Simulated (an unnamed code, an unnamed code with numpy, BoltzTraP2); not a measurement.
# Strain and the band edges of HCl, part 2 of 2

Wanted: volume and shear deformation potentials of HCl, with elastic constants from the same runs. The cell was relaxed beforehand at this level; its volume lies 23.5 % under that of the starting entry.

unnamed code; DFT PBEsol, scalar-relativistic, plane waves, PAW.

So far. Step 5 (Strained cell: uniform, -0.5 %): The pressure is 0.05 GPa.

## Step 8: Strained cell: along z, +0.5 %

A stretch along z gives the potentials and stresses for that axis.

input.yaml reads:

```yaml
crystal:
  lattice:
    - [-1.9575706969, 1.9575530516, 2.6632260722]
    - [1.9575706969, -1.9575530516, 2.6632260722]
    - [1.9575706969, 1.9575530516, -2.6632260722]
  atoms:
    - { symbol: H, position: [0.7114147177, 0.7114147177, 0.0] }
    - { symbol: Cl, position: [0.9565852823, 0.9565852823, 0.0] }
kpoints:
  mp_grid: { grid: [6, 6, 6] }
hamiltonian:
  xc: pbesol
scf:
  occupations: { method: gaussian, width: 0.01 }
  n_extra_bands: 7
output:
  forces: true
  stress: true
  eigenvalues: true
  eigenstates: { kpoints: [[0.0, 0.0, 0.0], [0.5, 0.5, 0.5], [0.0, 0.0, 0.0]] }
  write_potential: true
  volumetric_format: npy
relax:
  adjacent_minimum: "off"
  f_tol: 0.002
  max_steps: 30
```

Command:

```
$ dft run input.yaml --threads 2 --pin off --max-ram 5120MiB --backend cpu --events-out ev --progress --plain --runs-dir out
```

Numbers of over 12 decimals in the logs are rounded to 6 here.

The log of the run:

```text
[...]
Crystal: 2 atoms, lattice volume = 40.822 Å³
Basis set: ecut = 420 eV, 829 PW (Γ), exchange–correlation on 54×54×54 points (8 copies of the dense FFT grid, shifted against one another)
Bands: 11, of which v1, the nominal top of the filled ones, is band 4 counted from 1 (3 counted from 0)
Symmetry: 4 space group operations
[...]
k-point 2: bands = [-15.4846, -5.7201, -3.0433, -2.0279, 4.5016, 7.7965, 9.7049, 11.1799, ... 3 higher]
  k-point 45: bands = [-15.2816, -6.6519, -2.3781, -2.3781, 3.9293, 7.9498, 10.7367, 13.9675, ... 3 higher]
--- Relaxed structure (4 steps of the walk, 4 accepted, 0 SCFs on fresh bases) ---
  F+E_penalty+E_count = -1077.36474242 eV   max|allowed force component| = 9.393e-4 eV/Å
  atoms:
    - { symbol: H, position: [0.712032, 0.712032, 0.0] }
    - { symbol: Cl, position: [0.955968, 0.955968, 0.0] }
[key lines of the parts left out:]
SCF converged after 3 iterations
Free energy (F): -1077.364742 eV
Fermi energy:    0.868889 eV
P = ⅓ Tr σ = -0.0182 GPa (-0.182 kbar)
```

Run time: 3.5 s. Hardware: 2 threads of Arm Neoverse V2, shared host; peak memory 0.29 GiB.

From the run's Fermi level; bands 1 to 4 are filled. Levels at the listed points:

| k1 | k2 | k3 | band 2 (eV) | band 3 (eV) | band 4 (eV) | band 5 (eV) | band 6 (eV) | band 7 (eV) |
| --- | --- | --- | --- | --- | --- | --- | --- | --- |
| 0 | 0 | 0 | -6.174 | -2.531 | -2.531 | 2.531 | 7.676 | 9.121 |
| 0.5 | 0.5 | 0.5 | -7.521 | -3.247 | -3.247 | 3.06 | 7.081 | 9.868 |
| 0 | 0 | 0 | -6.174 | -2.531 | -2.531 | 2.531 | 7.676 | 9.121 |

The relaxation ends 0.3 meV an atom lower, with a largest force component of 9.4e-4 eV/Å.

## Step 9: Strained cell: along z, -0.5 %

The same strain reversed: the difference of the two runs gives the linear term.

input.yaml, as its differences from that of step 8:

```diff
@@ -2,5 +2,5 @@
   lattice:
-    - [-1.9575706969, 1.9575530516, 2.6632260722]
-    - [1.9575706969, -1.9575530516, 2.6632260722]
-    - [1.9575706969, 1.9575530516, -2.6632260722]
+    - [-1.9575706969, 1.9575530516, 2.6367263103]
+    - [1.9575706969, -1.9575530516, 2.6367263103]
+    - [1.9575706969, 1.9575530516, -2.6367263103]
   atoms:
```

The log of the run:

```text
[...]
Crystal: 2 atoms, lattice volume = 40.416 Å³
Basis set: ecut = 420 eV, 805 PW (Γ), exchange–correlation on 54×54×54 points (8 copies of the dense FFT grid, shifted against one another)
Bands: 11, of which v1, the nominal top of the filled ones, is band 4 counted from 1 (3 counted from 0)
Symmetry: 4 space group operations
[...]
k-point 45: bands = [-15.2144, -6.5970, -2.3378, -2.3378, 3.9357, 7.9736, 10.9496, 14.2088, ... 3 higher]
--- Relaxed structure (4 steps of the walk, 4 accepted, 0 SCFs on fresh bases) ---
  F+E_penalty+E_count = -1077.36475809 eV   max|allowed force component| = 8.480e-4 eV/Å
  atoms:
    - { symbol: H, position: [0.710802, 0.710802, -1.3749884095724522e-19] }
    - { symbol: Cl, position: [0.957198, 0.957198, 1.3749884095724522e-19] }
[key lines of the parts left out:]
SCF converged after 3 iterations
Free energy (F): -1077.364758 eV
Fermi energy:    0.938550 eV
P = ⅓ Tr σ = 0.0197 GPa (0.197 kbar)
```

Elapsed: 3.4 s, on 2 threads; peak memory 0.29 GiB; 6.5 s of CPU time.

From the run's Fermi level; bands 1 to 4 are filled. Levels at the listed points:

| k1 | k2 | k3 | band 2 (eV) | band 3 (eV) | band 4 (eV) | band 5 (eV) | band 6 (eV) | band 7 (eV) |
| --- | --- | --- | --- | --- | --- | --- | --- | --- |
| 0 | 0 | 0 | -6.171 | -2.53 | -2.53 | 2.53 | 7.72 | 9.116 |
| 0.5 | 0.5 | 0.5 | -7.536 | -3.276 | -3.276 | 2.997 | 7.035 | 10.01 |
| 0 | 0 | 0 | -6.171 | -2.53 | -2.53 | 2.53 | 7.72 | 9.116 |

The relaxation ends 0.3 meV an atom lower, with a largest force component of 8.5e-4 eV/Å.

## Step 10: Deformation potentials

Levels of different cells share no zero. Differences between bands need none; single edges are taken against the potential at the nuclei.

This step: DFT PBEsol, scalar-relativistic, plane waves, PAW (unnamed code with numpy post-processing).

This step gave:

```yaml
modulus_for_uniform_scaling_voigt: 3.3 GPa
conduction_volume_potential: -0.764 eV, from the electrostatic potential at the nuclei
valence_volume_potential: -1.268 eV, from the electrostatic potential at the nuclei
longitudinal_constants: 8.2, 8.2, 9 GPa, along x, y and z of the run's Cartesian frame, ions relaxed
effective_acoustic_potentials: 0.83, 1.51 eV, electrons and holes, as the scattering model takes them: the volume part, with a shear part where a uniaxial potential or b and d were obtained; below cubic symmetry the r.m.s. over the strain directions that were run, each counted once
bulk_modulus: 3.3 GPa
volume_deformation_potential_of_the_gap: 0.504 eV, dE_gap/dlnV
```

Central differences at +-0.005; hydro per unit volume strain; mean over a degenerate set; potential at the nuclei: smooth potential under a Gaussian of 0.2 Å, mean over atoms; neither reference gives absolute potentials. Deformation, by row:

| strain | band | point | kx (Å⁻¹) | ky (Å⁻¹) | kz (Å⁻¹) | dE/d(strain), from the electrostatic potential at the nuclei (eV) | the same from the deepest semicore band (eV) | lowest branch less the mean (eV) | highest branch less the mean (eV) |
| --- | --- | --- | --- | --- | --- | --- | --- | --- | --- |
| hydro | conduction | Γ | 0 | 0 | 0 | -0.764 | - | - | - |
| hydro | conduction | M | 0 | 0 | -1.186 | 2.342 | - | - | - |
| hydro | valence | Γ | 0 | 0 | 0 | -1.268 | - | -0.001 | 0.001 |
| xx | conduction | Γ | 0 | 0 | 0 | -0.733 | - | - | - |
| xx | conduction | M | 0 | 0 | -1.186 | 0.828 | - | - | - |
| xx | valence | Γ | 0 | 0 | 0 | -1.319 | - | -1.211 | 1.211 |
| zz | conduction | Γ | 0 | 0 | 0 | -0.92 | - | - | - |
| zz | conduction | M | 0 | 0 | -1.186 | 5.285 | - | - | - |
| zz | valence | Γ | 0 | 0 | 0 | -1.162 | - | -0.002 | 0.002 |

One per cent more volume, by uniform scaling, moves the gap of 5.06 eV by +5 meV.

## Step 11: Summary of results

- modulus for uniform scaling (Voigt): 3.3 GPa
- conduction volume potential: -0.764 eV, from the electrostatic potential at the nuclei
- valence volume potential: -1.268 eV, from the electrostatic potential at the nuclei
- longitudinal constants: 8.2, 8.2, 9 GPa, along x, y and z of the run's Cartesian frame, ions relaxed
- effective acoustic potentials: 0.83, 1.51 eV, electrons and holes, as the scattering model takes them: the volume part, with a shear part where a uniaxial potential or b and d were obtained; below cubic symmetry the r.m.s. over the strain directions that were run, each counted once
- bulk modulus: 3.3 GPa
- volume deformation potential of the gap: 0.504 eV, dE_gap/dlnV

**Reading.** The gap changes by 0.50 eV per unit of uniform volume strain; no pressure coefficient is given, since the simple scheme used here fails for monoclinic and triclinic cells, for very soft cells and where levels near the edge can cross. Uniform shrinking of the cell narrows the gap. Differences between bands need no reference. Shifts of a single edge depend on the reference, and the one used here is not absolute. The relaxation ended in space group I4mm.

[Launcher and loader lines and one remark on files are left out of these logs.]

[Logs are printed without paths, hosts, clocks, repeated set-up lines and the standing remarks that a program may print on its own settings, such as how far it seeks lower states.]

[Hosts, paths, dates, database ids (printed as entryN), source tags and the programs' standing remarks are cut or masked in the printed files.]
